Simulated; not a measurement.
## SiV (split vacancy) in C (Fd-3m), charge −1

Wanted: the geometry of SiV (split vacancy) at charge −1 in C (Fd-3m), and the states that it brings. We take a cell of 64 host atoms with 2 C taken out and 1 Si put in.

Calculated with an electronic-structure code; plane-wave PAW DFT, HSE06; relaxation and single points of a defect supercell at fixed charge in a uniform background.

In doubt: the hybrid run may have settled on a false gap or state, so the values of those runs are not to be relied on; a hybrid run on one k-point, which bears on gaps, levels and energies.

## 1. Starting point

The cell holds 63 atoms: 62 C and 1 Si. Cell: a = 7.143 Å, b = 7.143 Å, c = 7.143 Å, α = 90.0°, β = 90.0°, γ = 90.0°. It derives from C (space group Fd-3m). Nearest the centre at fractional (0.438, 0.438, 0.562): Si63 at 0.00 Å, C22 at 1.95 Å, C37 at 1.95 Å, C59 at 1.95 Å, C12 at 1.95 Å, C41 at 1.95 Å, C26 at 1.95 Å, C7 at 2.64 Å. The cell carries charge −1.

Screening for the image-charge correction: ε∞ = 5.85, ε0 = 5.85, from a response run on this crystal (DFPT, PBE) at that run's own cell.

The cell's shortest repeat is 7.1 Å.

The total moment is held at 1 μB.

## 2. Geometry, HSE06

Random displacements of about 0.05 Å break the site symmetry at the start, so that the relaxation can reach a distorted minimum if there is one. Forces are taken at the zone centre alone. The cell holds 1 electron more than the neutral one, with a uniform background that keeps it neutral on the whole. The electron count is odd, so at least one spin is unpaired; this run locks the moment at 1 μB.

qm1_M1.relax_smeared/input.yaml reads:

```yaml
crystal:
  lattice:
    - [7.14312472, 0.0, 0.0]
    - [0.0, 7.14312472, 0.0]
    - [0.0, 0.0, 7.14312472]
  atoms:
    - { symbol: C, position: [0.0, 0.0, 0.0] }
    - { symbol: C, position: [0.0, 0.25, 0.25] }
    - { symbol: C, position: [0.25, 0.0, 0.25] }
    - { symbol: C, position: [0.25, 0.25, 0.0] }
    - { symbol: C, position: [0.125, 0.125, 0.125] }
    - { symbol: C, position: [0.125, 0.375, 0.375] }
    - { symbol: C, position: [0.375, 0.125, 0.375] }
    - { symbol: C, position: [0.375, 0.375, 0.125] }
    - { symbol: C, position: [0.0, 0.0, 0.5] }
    - { symbol: C, position: [0.0, 0.25, 0.75] }
    - { symbol: C, position: [0.25, 0.0, 0.75] }
    - { symbol: C, position: [0.25, 0.25, 0.5] }
    - { symbol: C, position: [0.125, 0.125, 0.625] }
    - { symbol: C, position: [0.125, 0.375, 0.875] }
    - { symbol: C, position: [0.375, 0.125, 0.875] }
    - { symbol: C, position: [0.0, 0.5, 0.0] }
    - { symbol: C, position: [0.0, 0.75, 0.25] }
    - { symbol: C, position: [0.25, 0.5, 0.25] }
    - { symbol: C, position: [0.25, 0.75, 0.0] }
    - { symbol: C, position: [0.125, 0.625, 0.125] }
    - { symbol: C, position: [0.125, 0.875, 0.375] }
    - { symbol: C, position: [0.375, 0.625, 0.375] }
    - { symbol: C, position: [0.375, 0.875, 0.125] }
    - { symbol: C, position: [0.0, 0.5, 0.5] }
    - { symbol: C, position: [0.0, 0.75, 0.75] }
    - { symbol: C, position: [0.25, 0.5, 0.75] }
    - { symbol: C, position: [0.25, 0.75, 0.5] }
    - { symbol: C, position: [0.125, 0.625, 0.625] }
    - { symbol: C, position: [0.125, 0.875, 0.875] }
    - { symbol: C, position: [0.375, 0.625, 0.875] }
    - { symbol: C, position: [0.375, 0.875, 0.625] }
    - { symbol: C, position: [0.5, 0.0, 0.0] }
    - { symbol: C, position: [0.5, 0.25, 0.25] }
    - { symbol: C, position: [0.75, 0.0, 0.25] }
    - { symbol: C, position: [0.75, 0.25, 0.0] }
    - { symbol: C, position: [0.625, 0.125, 0.125] }
    - { symbol: C, position: [0.625, 0.375, 0.375] }
    - { symbol: C, position: [0.875, 0.125, 0.375] }
    - { symbol: C, position: [0.875, 0.375, 0.125] }
    - { symbol: C, position: [0.5, 0.0, 0.5] }
    - { symbol: C, position: [0.5, 0.25, 0.75] }
    - { symbol: C, position: [0.75, 0.0, 0.75] }
    - { symbol: C, position: [0.75, 0.25, 0.5] }
    - { symbol: C, position: [0.625, 0.125, 0.625] }
    - { symbol: C, position: [0.625, 0.375, 0.875] }
    - { symbol: C, position: [0.875, 0.125, 0.875] }
    - { symbol: C, position: [0.875, 0.375, 0.625] }
    - { symbol: C, position: [0.5, 0.5, 0.0] }
    - { symbol: C, position: [0.5, 0.75, 0.25] }
    - { symbol: C, position: [0.75, 0.5, 0.25] }
    - { symbol: C, position: [0.75, 0.75, 0.0] }
    - { symbol: C, position: [0.625, 0.625, 0.125] }
    - { symbol: C, position: [0.625, 0.875, 0.375] }
    - { symbol: C, position: [0.875, 0.625, 0.375] }
    - { symbol: C, position: [0.875, 0.875, 0.125] }
    - { symbol: C, position: [0.5, 0.75, 0.75] }
    - { symbol: C, position: [0.75, 0.5, 0.75] }
    - { symbol: C, position: [0.75, 0.75, 0.5] }
    - { symbol: C, position: [0.625, 0.625, 0.625] }
    - { symbol: C, position: [0.625, 0.875, 0.875] }
    - { symbol: C, position: [0.875, 0.625, 0.875] }
    - { symbol: C, position: [0.875, 0.875, 0.625] }
    - { symbol: Si, position: [0.4375, 0.4375, 0.5625] }
  host:
    repeats: [2, 2, 2]
    atoms:
      - { symbol: C, position: [0.0, 0.0, 0.0] }
      - { symbol: C, position: [0.0, 0.5, 0.5] }
      # ... 6 more atoms of the perfect host
total_charge: -1
basis:
  ecutwfc: 420
  xc_grid: 2
hamiltonian:
  xc: hse06
kpoints:
  mp_grid: { grid: [1, 1, 1] }
magnetization:
  spin_polarized: true
  initial_magnetization: 1
  spin_locking: { lock_magnetization: hard }
scf:
  occupations: { method: fermi_dirac, width: 0.01 }
  max_iter: 100
output:
  forces: true
  charged_corrections:
    epsilon: 5.85
    static_epsilon: 5.85
    defect_position: [0.4375, 0.4375, 0.5625]
relax:
  f_tol: 0.01
  max_steps: 80
  random_displacement: { amplitude: 0.05, seed: 5154 }
checkpoint:
  write: "../qm1_M1.relax_smeared.run"
  compress: false
  write_wavefunctions: true
  write_every: 100000
```

Run with:

```sh
$ dft run input.yaml --threads 4 --pin off --max-ram 11304MiB --backend cpu --events-out ev --progress --plain --runs-dir out
```

Numbers of over 12 decimals in the logs are rounded to 6 here.

Log:

```text
[... repeated set-up lines and file paths are left out, and long positions are rounded to six places ...]
exact exchange: scf.exx.singularity resolves to wigner_seitz, which cuts the screened interaction at the faces of the exchange supercell's Wigner-Seitz cell, so that each pair interacts once, at the shortest of its separations (the periodic images that this [...]
Engine: dft, aarch64-unknown-linux-gnu
Pseudopotentials: kind: paw
Pseudopotential: C, paw, valence charge 4, recommended cutoff 420 eV (normal), C.paw
Pseudopotential: Si, paw, valence charge 4, recommended cutoff 420 eV (normal), Si.paw
Functional definition: HSE06
  parameter a = 0.25
  parameter omega = 0.11/bohr
  exchange = pbe_x - a*pbe_x_sr(omega) + a*exact_x_sr(omega)
  correlation = pbe_c
Crystal: 63 atoms, lattice volume = 364.472 Å³
Basis set: ecut = 420 eV, 7123 PW (Γ), exchange–correlation on 96×96×96 points (8 copies of the dense FFT grid, shifted against one another)
Bands: 190, of which v1, the nominal top of the filled ones, is band 127 counted from 1 (126 counted from 0)
Symmetry: 1 space group operations
k-points: 1
Non-local potential: C, projectors of the file, l = 0: 2, l = 1: 2, l = 2: 1
Non-local potential: Si, projectors of the file, l = 0: 2, l = 1: 2, l = 2: 2
PAW form: soft (Blöchl's): semilocal exchange-correlation on the pseudo side does not see the compensation charge
PAW frozen core: C, regenerated for the run's functional, and the local potential with it (the file was generated under x = pbe(κ = 0.804, μ = 0.219515), c = pbe(β = 0.066725))
PAW frozen core: Si, regenerated for the run's functional, and the local potential with it (the file was generated under x = pbe(κ = 0.804, μ = 0.219515), c = pbe(β = 0.066725))
PAW one-centre angular grid: C, 110 points (default); XC on 64 Gauss nodes
PAW one-centre angular grid: Si, 110 points (default); XC on 64 Gauss nodes
Initial density: superposition of atomic densities (chi_scale 0.1, normalization cell, long waves kept (reshape's long-wave potential 0.15 eV rms))
Starting moments: Σ|m| = 1 μB on 63 of 63 sites
Initial wavefunctions: pseudopotential atomic-orbital guess
Functional: x = pbe(κ = 0.804, μ = 0.219515), c = pbe(β = 0.066725), warm-up for x = pbe(κ = 0.804, μ = 0.219515) + 0.25 (exact − pbe) at short range (hse, ω = 0.207870 Å⁻¹), c = pbe(β = 0.066725); [...]
iter 1 solved again at ethr=2.29e-2 eV; its pass at ethr=1.00e-1 eV (dr2=5.79e1 eV) is discarded
SCF iter   1: F=—  HF=-16174.706087 eV  |F-HF|=—  |Δ(HF+E_count)|=         —  Δρ=7.21e-2 (↑7.21e-2 ↓7.03e-2)  dr2=5.79e1  dr2_m=2.98e-2  M=1.000 μB ∫|m|=1.003 μB  β_m=0.30  ethr=2.29e-2  ⟨swp⟩=2.0  Hψ=2156  notcnv=0
preconditioner: auto → none  [insulator: Δε(μ)=0.227 eV  Ē_g=16.927 eV  σ=0.010 eV  W_gap=1.00  n_scr=92 (ndim 8)  ℏωp=30.9 eV  f_vac=0.000  D(μ)=0.00/eV (n_scr^D=0)]
SCF iter   2: F=—  HF=-16162.095272 eV  |F-HF|=—  |Δ(HF+E_count)|=    1.26e1  Δρ=4.53e-2 (↑4.53e-2 ↓4.46e-2)  dr2=2.01e1  dr2_m=4.76e-2  M=1.000 μB ∫|m|=1.007 μB  β_m=0.47  ethr=2.29e-2  ⟨swp⟩=5.0  Hψ=874  notcnv=0
SCF iter   3: F=—  HF=-16159.204654 eV  |F-HF|=—  |Δ(HF+E_count)|=    2.89e0  Δρ=1.72e-2 (↑1.57e-2 ↓1.72e-2)  dr2=1.15e1  dr2_m=2.07e-2  M=1.000 μB ∫|m|=1.047 μB  β_m=0.39  ethr=7.94e-3  ⟨swp⟩=7.0  Hψ=1111  notcnv=0
iter 4 solved again at ethr=6.53e-5 eV; its pass at ethr=4.55e-3 eV (dr2=1.65e-1 eV) is discarded
SCF iter   4: F=—  HF=-16156.907002 eV  |F-HF|=—  |Δ(HF+E_count)|=    2.30e0  Δρ=4.92e-3 (↑4.27e-3 ↓4.92e-3)  dr2=1.69e-1  dr2_m=6.65e-3  M=1.000 μB ∫|m|=1.058 μB  β_m=0.42  ethr=6.53e-5  ⟨swp⟩=4.0  Hψ=1975  notcnv=0
SCF iter   5: F=—  HF=-16156.932416 eV  |F-HF|=—  |Δ(HF+E_count)|=   2.54e-2  Δρ=3.81e-3 (↑2.26e-3 ↓3.81e-3)  dr2=1.15e-1  dr2_m=5.95e-3  M=1.000 μB ∫|m|=1.053 μB  β_m=0.39  ethr=6.53e-5  ⟨swp⟩=7.0  Hψ=1125  notcnv=0
SCF iter   6: F=—  HF=-16156.940356 eV  |F-HF|=—  |Δ(HF+E_count)|=   7.94e-3  Δρ=3.71e-3 (↑1.35e-3 ↓3.71e-3)  dr2=8.51e-2  dr2_m=9.23e-3  M=1.000 μB ∫|m|=1.073 μB  β_m=0.32  ethr=4.54e-5  ⟨swp⟩=7.0  Hψ=993  notcnv=0
SCF iter   7: F=—  HF=-16156.936955 eV  |F-HF|=—  |Δ(HF+E_count)|=   3.40e-3  Δρ=1.72e-3 (↑7.02e-4 ↓1.72e-3)  dr2=1.72e-2  dr2_m=2.18e-3  M=1.000 μB ∫|m|=1.078 μB  β_m=0.32  ethr=3.36e-5  ⟨swp⟩=4.0  Hψ=811  notcnv=0
SCF iter   8: F=—  HF=-16156.936233 eV  |F-HF|=—  |Δ(HF+E_count)|=   7.22e-4  Δρ=9.08e-4 (↑3.22e-4 ↓9.08e-4)  dr2=2.75e-3  dr2_m=8.80e-4  M=1.000 μB ∫|m|=1.077 μB  β_m=0.40  ethr=6.78e-6  ⟨swp⟩=7.0  Hψ=984  notcnv=0  defer=1
SCF iter   9: F=—  HF=-16156.936579 eV  |F-HF|=—  |Δ(HF+E_count)|=   3.46e-4  Δρ=4.55e-4 (↑1.76e-4 ↓4.55e-4)  dr2=5.72e-4  dr2_m=2.86e-4  M=1.000 μB ∫|m|=1.080 μB  β_m=0.48  ethr=1.09e-6  ⟨swp⟩=3.5  Hψ=668  notcnv=0
SCF iter  10: F=—  HF=-16156.936742 eV  |F-HF|=—  |Δ(HF+E_count)|=   1.63e-4  Δρ=2.91e-4 (↑1.00e-4 ↓2.91e-4)  dr2=3.05e-4  dr2_m=1.09e-4  M=1.000 μB ∫|m|=1.083 μB  β_m=0.46  ethr=2.26e-7  ⟨swp⟩=3.5  Hψ=772  notcnv=0
SCF iter  11: F=—  HF=-16156.936772 eV  |F-HF|=—  |Δ(HF+E_count)|=   3.05e-5  Δρ=1.33e-4 (↑5.62e-5 ↓1.33e-4)  dr2=5.96e-5  dr2_m=2.57e-5  M=1.000 μB ∫|m|=1.085 μB  β_m=0.46  ethr=1.21e-7  ⟨swp⟩=3.5  Hψ=699  notcnv=0
SCF iter  12: F=—  HF=-16156.936783 eV  |F-HF|=—  |Δ(HF+E_count)|=   1.12e-5  Δρ=5.69e-5 (↑2.41e-5 ↓5.69e-5)  dr2=1.25e-5  dr2_m=4.43e-6  M=1.000 μB ∫|m|=1.086 μB  β_m=0.48  ethr=2.35e-8  ⟨swp⟩=3.5  Hψ=716  notcnv=0
SCF iter  13: F=—  HF=-16156.936786 eV  |F-HF|=—  |Δ(HF+E_count)|=   2.22e-6  Δρ=3.18e-5 (↑1.35e-5 ↓3.18e-5)  dr2=6.12e-6  dr2_m=1.13e-6  M=1.000 μB ∫|m|=1.086 μB  β_m=0.44  ethr=4.92e-9  ⟨swp⟩=3.5  Hψ=747  notcnv=0
SCF iter  14: F=—  HF=-16156.936785 eV  |F-HF|=—  |Δ(HF+E_count)|=   2.32e-7  Δρ=1.45e-5 (↑6.43e-6 ↓1.45e-5)  dr2=7.18e-7  dr2_m=2.53e-7  M=1.000 μB ∫|m|=1.087 μB  β_m=0.51  ethr=2.42e-9  ⟨swp⟩=3.5  Hψ=676  notcnv=0
SCF iter  15: F=—  HF=-16156.936786 eV  |F-HF|=—  |Δ(HF+E_count)|=   3.93e-7  Δρ=1.58e-5 (↑5.55e-6 ↓1.58e-5)  dr2=2.28e-6  dr2_m=1.50e-7  M=1.000 μB ∫|m|=1.087 μB  β_m=0.37  ethr=2.84e-10  ⟨swp⟩=4.5  Hψ=815  notcnv=0  recentre
SCF iter  16: F=—  HF=-16156.936785 eV  |F-HF|=—  |Δ(HF+E_count)|=   2.30e-7  Δρ=1.08e-5 (↑3.20e-6 ↓1.08e-5)  dr2=4.00e-7  dr2_m=1.37e-7  M=1.000 μB ∫|m|=1.086 μB  β_m=0.37  ethr=2.84e-10  ⟨swp⟩=4.0  Hψ=743  notcnv=0
SCF iter  17: F=-16156.936785 eV  HF=-16156.936785 eV  |F-HF|=9.02e-9  |Δ(HF+E_count)|=   3.71e-8  Δρ=3.09e-6 (↑1.38e-6 ↓3.09e-6)  dr2=2.72e-8  dr2_m=1.47e-8  M=1.000 μB ∫|m|=1.087 μB  ethr=1.58e-10  ⟨swp⟩=3.5  Hψ=665  notcnv=0
SCF 1 converged in 17 iterations: F = -16156.936785 eV  dr2 = 2.72e-8
[...]
SCF iter   2: F=—  HF=-16166.085828 eV  |F-HF|=—  |Δ(HF+E_count)|=   1.54e-5  Δρ=3.61e-5 (↑1.71e-5 ↓3.61e-5)  dr2=7.23e-6  dr2_m=1.07e-6  M=1.000 μB ∫|m|=1.171 μB  β_m=0.65  ethr=1.14e-9  ⟨swp⟩=4.0  Hψ=842  notcnv=0
SCF iter   3: F=—  HF=-16166.085829 eV  |F-HF|=—  |Δ(HF+E_count)|=   8.87e-7  Δρ=1.86e-5 (↑1.20e-5 ↓1.86e-5)  dr2=1.29e-6  dr2_m=5.54e-7  M=1.000 μB ∫|m|=1.171 μB  β_m=0.79  ethr=1.14e-9  ⟨swp⟩=4.5  Hψ=813  notcnv=0
SCF iter   4: F=—  HF=-16166.085830 eV  |F-HF|=—  |Δ(HF+E_count)|=   1.66e-6  Δρ=1.41e-5 (↑6.72e-6 ↓1.41e-5)  dr2=2.21e-6  dr2_m=2.59e-7  M=1.000 μB ∫|m|=1.171 μB  β_m=0.76  ethr=3.49e-10  ⟨swp⟩=4.5  Hψ=857  notcnv=0
SCF iter   5: F=—  HF=-16166.085831 eV  |F-HF|=—  |Δ(HF+E_count)|=   4.23e-7  Δρ=9.52e-6 (↑4.17e-6 ↓9.52e-6)  dr2=6.44e-7  dr2_m=1.33e-7  M=1.000 μB ∫|m|=1.171 μB  β_m=0.85  ethr=3.49e-10  ⟨swp⟩=4.5  Hψ=821  notcnv=0
SCF iter   6: F=—  HF=-16166.085832 eV  |F-HF|=—  |Δ(HF+E_count)|=   7.73e-7  Δρ=4.25e-6 (↑4.25e-6 ↓3.41e-6)  dr2=5.29e-7  dr2_m=1.51e-8  M=1.000 μB ∫|m|=1.171 μB  β_m=0.71  ethr=1.76e-10  ⟨swp⟩=4.5  Hψ=899  notcnv=0
SCF iter   7: F=-16166.085832 eV  HF=-16166.085832 eV  |F-HF|=6.49e-8  |Δ(HF+E_count)|=   3.80e-8  Δρ=2.45e-6 (↑1.37e-6 ↓2.45e-6)  dr2=8.21e-8  dr2_m=5.97e-9  M=1.000 μB ∫|m|=1.171 μB  ethr=1.76e-10  ⟨swp⟩=4.0  Hψ=773  notcnv=0
SCF 27 converged in 7 iterations: F = -16166.085832 eV  dr2 = 8.21e-8
  Residual-converged pass: ⟨swp⟩=2.5  Hψ=616  notcnv=0  max |occ|·‖R‖ = 5.8e-6 eV (tolerance 6.7e-6 eV)  dr2=8.27e-8  dr2_m=5.99e-9  dr2_onsite=7.08e-10  max |Δocc| = 5.1e-25
hybrid outer 1: dexx = +5.235e-5 eV, tail = 1.84e-7 eV
SCF iter   1: F=—  HF=-16166.085831 eV  |F-HF|=—  |Δ(HF+E_count)|=         —  Δρ=3.50e-6 (↑1.67e-6 ↓3.50e-6)  dr2=1.39e-7  dr2_m=1.20e-8  M=1.000 μB ∫|m|=1.171 μB  β_m=0.30  ethr=3.64e-10  ⟨swp⟩=9.0  Hψ=1070  notcnv=0
iter 2 solved again at ethr=3.15e-12 eV; its pass at ethr=5.34e-11 eV (dr2=7.98e-9 eV) is discarded
SCF iter   2: F=-16166.085831 eV  HF=-16166.085831 eV  |F-HF|=1.39e-9  |Δ(HF+E_count)|=   3.10e-8  Δρ=2.08e-6 (↑1.34e-6 ↓2.08e-6)  dr2=9.37e-9  dr2_m=7.37e-9  M=1.000 μB ∫|m|=1.171 μB  ethr=3.15e-12  ⟨swp⟩=3.0  Hψ=1326  notcnv=0
SCF 28 converged in 2 iterations: F = -16166.085831 eV  dr2 = 9.37e-9
  Residual-converged pass: ⟨swp⟩=2.0  Hψ=448  notcnv=0  max |occ|·‖R‖ = 2.1e-6 eV (tolerance 2.4e-6 eV)  dr2=9.37e-9  dr2_m=7.38e-9  dr2_onsite=5.72e-10  max |Δocc| = 3.2e-26
hybrid outer 2: dexx = +7.969e-9 eV, tail = 3.46e-8 eV, Δε = 5.88e-6 eV (about 6.86e-6 eV left of the loop's levels), ΔF = 1.84e-4 eV/Å (tail 1.05e-3)
the filled states extend beyond the cell (their overlap across the Brillouin zone is 0.264, against 0 in a metal and nearly 1 for localised states). With one k-point a hybrid's gap, moments and forces can then be wrong. [...]
this state was not tested for a lower state beside it, because the functional holds exact exchange (a hybrid, or Hartree-Fock), whose exchange loop this test does not read (fock_operator); [...]
relax step  12: F+E_penalty+E_count = -16166.08583135 eV  Δ(F+E_penalty+E_count) = -3.695e-6 eV  max|allowed force component| = 1.245e-3 eV/Å  Δτ_max = 0.0003 Å  (9 SCF iters, accepted)
hybrid SCF converged: 2 outer / 9 inner (+0 warm-up), last move |dexx| = 7.97e-9 eV, tail = 3.46e-8 eV
Magnetization: 1.0000 μB (127.0000 up, 126.0000 down)
Absolute magnetization: 1.1743 μB (∫|ρ↑−ρ↓|, with the PAW one-centre terms)
Spin contamination: 0.0037 ħ² per cell (⟨S²⟩ above its minimum at these occupations)
Per-site moments (μB) at R_I (Å): [(0.00283497, 0.634241), (0.00568402, 0.628886), (0.00435128, 0.627242), [... 60 left out ...]
Free energy (F): -16166.085831 eV
Harris-Foulkes:  -16166.085831 eV  (|F-HF|=1.39e-9)
Internal energy: -16166.085831 eV  (E = F + TS)
E sigma→0 (E₀):  -16166.085831 eV
Fermi energy:    14.190212 (↑ 15.916089, ↓ 14.190212) eV
--- Per-component energies (eV) ---
  E_band       = 741.025184
  E_kinetic    = 5800.828691
  E_local      = -3951.848860  (includes V_loc(G=0)·N_el)
  E_nonlocal   = 1647.447963
  E_hartree    = 920.049951
  E_xc         = -2503.298535
  E_vxc        = -3059.500585  (∫ρ·V_xc dr)
  E_exx        = -576.405778  (= α·E_x^exact, valence–valence)
  E_paw        = -6677.919342  (= ΣΔE_a)
  E_vpaw       = -383.190917  (= ΣTr[D̂ρ^β])
  E_aug_tail   = 0.000543  (compensation charges beyond the density's cutoff)
  E_ewald      = -10823.813817
  E_core_change = -1.126648  (= ΣΔE_core)
  E_smearing   = -0.000000  (= −TS)
  E_closure    = 0.000000  (closes the sum)
  E_deformation_potential = -21.497767  (in the stress; not in F)
  Σ components = -16166.085831   (vs F -16166.085831, Δ=0.00e0)
--- Forces (eV/Å), atoms counted from 1 ---
  atom   1  C     -0.00004075     0.00009929     0.00006245
  atom   2  C     -0.00033565    -0.00068835    -0.00016801
  [... 4 atoms left out ...]
  atom   7  C      0.00052623     0.00010703     0.00017846
  [... 4 atoms left out ...]
  atom  12  C     -0.00058001    -0.00124632    -0.00030580
  [... 9 atoms left out ...]
  atom  22  C      0.00018025    -0.00002611     0.00027957
  [... 3 atoms left out ...]
  atom  26  C      0.00005143     0.00016175     0.00014602
  [... 1 atom left out ...]
  atom  28  C     -0.00052015     0.00027687    -0.00011959
  [... 8 atoms left out ...]
  atom  37  C      0.00004565     0.00008529     0.00075205
  [... 3 atoms left out ...]
  atom  41  C      0.00049301    -0.00061058    -0.00008577
  [... 1 atom left out ...]
  atom  43  C     -0.00038773     0.00031034    -0.00057940
  [... 15 atoms left out ...]
  atom  59  C      0.00085480     0.00001105     0.00009205
  [... 3 atoms left out ...]
  atom  63  Si    -0.00021503     0.00069384    -0.00066325
  max |Σ_I F_I| component: 5.56e-5 eV/Å
--- Charged-cell corrections in eV (Makov–Payne, q = -1.000 e, ε = 5.850) ---
  F (periodic)     = -16166.085831  (uncorrected; the corrections below are reported, never added to it)
  E_corr1          = +0.488858  (monopole, q²α_M/2εL)
  F Makov-Payne    = -16165.596974  (F + E_corr1; no measured alignment; for a localised charge, not one spread in a band: unchecked)
  no potential alignment in this run, which stands beside a crystal: run the host's input off dft write-host-input, and read the two finished runs by dft place-levels (neither reads a slab, a wire or a sheet, whose cell leaves a vacuum)
--- Band table (eV) ---
  k-point 0 ↑: bands = ["-10.8811", "-8.6025", "-8.5144", "-8.5088", [... 164 left out ...] "23.9514", "24.1139", "24.1857", "24.1897"]
  k-point 0 ↓: bands = ["-10.8593", "-8.5586", "-8.4968", "-8.4898", [... 164 left out ...] "23.9563", "24.1483", "24.2036", "24.2058"]
  guard bands above this table: 18 of the run's 190 bands. The solve was not asked for them (output.publish_guard_bands: true or output.eigenvalues: true publishes all)
--- Relaxed structure (12 steps of the walk, 11 accepted, 0 SCFs on fresh bases) ---
  F+E_penalty+E_count = -16166.08583135 eV   max|allowed force component| = 1.245e-3 eV/Å
  atoms:
    - { symbol: C, position: [-0.000101, 0.001209, -4.101893033998811e-6] }
    - { symbol: C, position: [-0.002343, 0.249750, 0.248255] }
    [... 4 atoms left out ...]
    - { symbol: C, position: [0.372333, 0.121631, 0.369556] }
    [... 4 atoms left out ...]
    - { symbol: C, position: [0.250644, 0.249977, 0.485523] }
    [... 9 atoms left out ...]
    - { symbol: C, position: [0.358277, 0.628255, 0.372935] }
    [... 3 atoms left out ...]
    - { symbol: C, position: [0.250631, 0.515685, 0.751257] }
    [... 1 atom left out ...]
    - { symbol: C, position: [0.120812, 0.631037, 0.626839] }
    [... 8 atoms left out ...]
    - { symbol: C, position: [0.622543, 0.360357, 0.375109] }
    [... 3 atoms left out ...]
    - { symbol: C, position: [0.514897, 0.247792, 0.753430] }
    [... 1 atom left out ...]
    - { symbol: C, position: [0.752366, 0.245003, 0.499530] }
    [... 15 atoms left out ...]
    - { symbol: C, position: [0.622530, 0.626069, 0.640847] }
    [... 3 atoms left out ...]
    - { symbol: Si, position: [0.436588, 0.438014, 0.563192] }
```

It took 7 min on 4 threads of Arm Neoverse V2, shared host; peak memory 1.2 GiB.

Step by step:

```tsv
step	energy less that of the first step (eV)	largest force component (eV/Å)
1	0.0000	4.8264
2	-3.8678	1.7288
3	-4.5376	0.4373
4	-4.5792	0.1396
5	-4.5801	0.1117
6	-4.5810	0.0421
7	-4.5384	0.5687
8	-4.5814	0.0151
9	-4.5814	0.0099
10	-4.5814	0.0036
11	-4.5814	0.0025
12	-4.5814	0.0012
```

Relaxation step 7 was tried and not accepted.

The atoms that moved most (Å, from the sites as typed, ahead of the random displacement, the mean shift of all atoms taken out):

```tsv
atom	dx	dy	dz	length
C22	-0.113	0.020	-0.020	0.116
C41	0.113	-0.019	0.020	0.116
C37	-0.011	-0.108	-0.004	0.109
C59	-0.011	0.004	0.108	0.109
C26	0.011	0.108	0.004	0.109
C12	0.011	-0.004	-0.108	0.109
C58	-0.032	-0.032	0.029	0.054
C13	0.032	0.032	-0.029	0.054
```

The largest force component ends at 0.0012 eV/Å, within the tolerance of 0.01 eV/Å. The energy fell by 4.58 eV, counted from the randomly displaced start.

Neighbours of the ideal centre at the end:

```tsv
atom	distance (Å)
Si63	0.009
C37	1.960
C59	1.968
C12	1.969
C26	1.978
C41	2.001
C22	2.003
C44	2.673
C43	2.674
C18	2.678
C45	2.679
C57	2.680
C33	2.682
C27	2.684
C7	2.685
C6	2.685
```

Neighbours of the added atoms: Si63: C12 1.97, C59 1.97, C26 1.97 Å.

(Part 1 of 2 ends here.)

[Logs are printed without paths, hosts, clocks, repeated set-up lines and the standing remarks that a program may print on its own settings, such as how far it seeks lower states.]

[Hosts, paths, dates, database ids (printed as entryN), source tags and the programs' standing remarks are cut or masked in the printed files.]

[A defect's name tells the site on which it was built; relaxed atoms can leave that site.]

[For some hosts the program warned that the k-mesh of the response run may be too coarse for force constants and the static dielectric constant; such warnings are not shown here.]
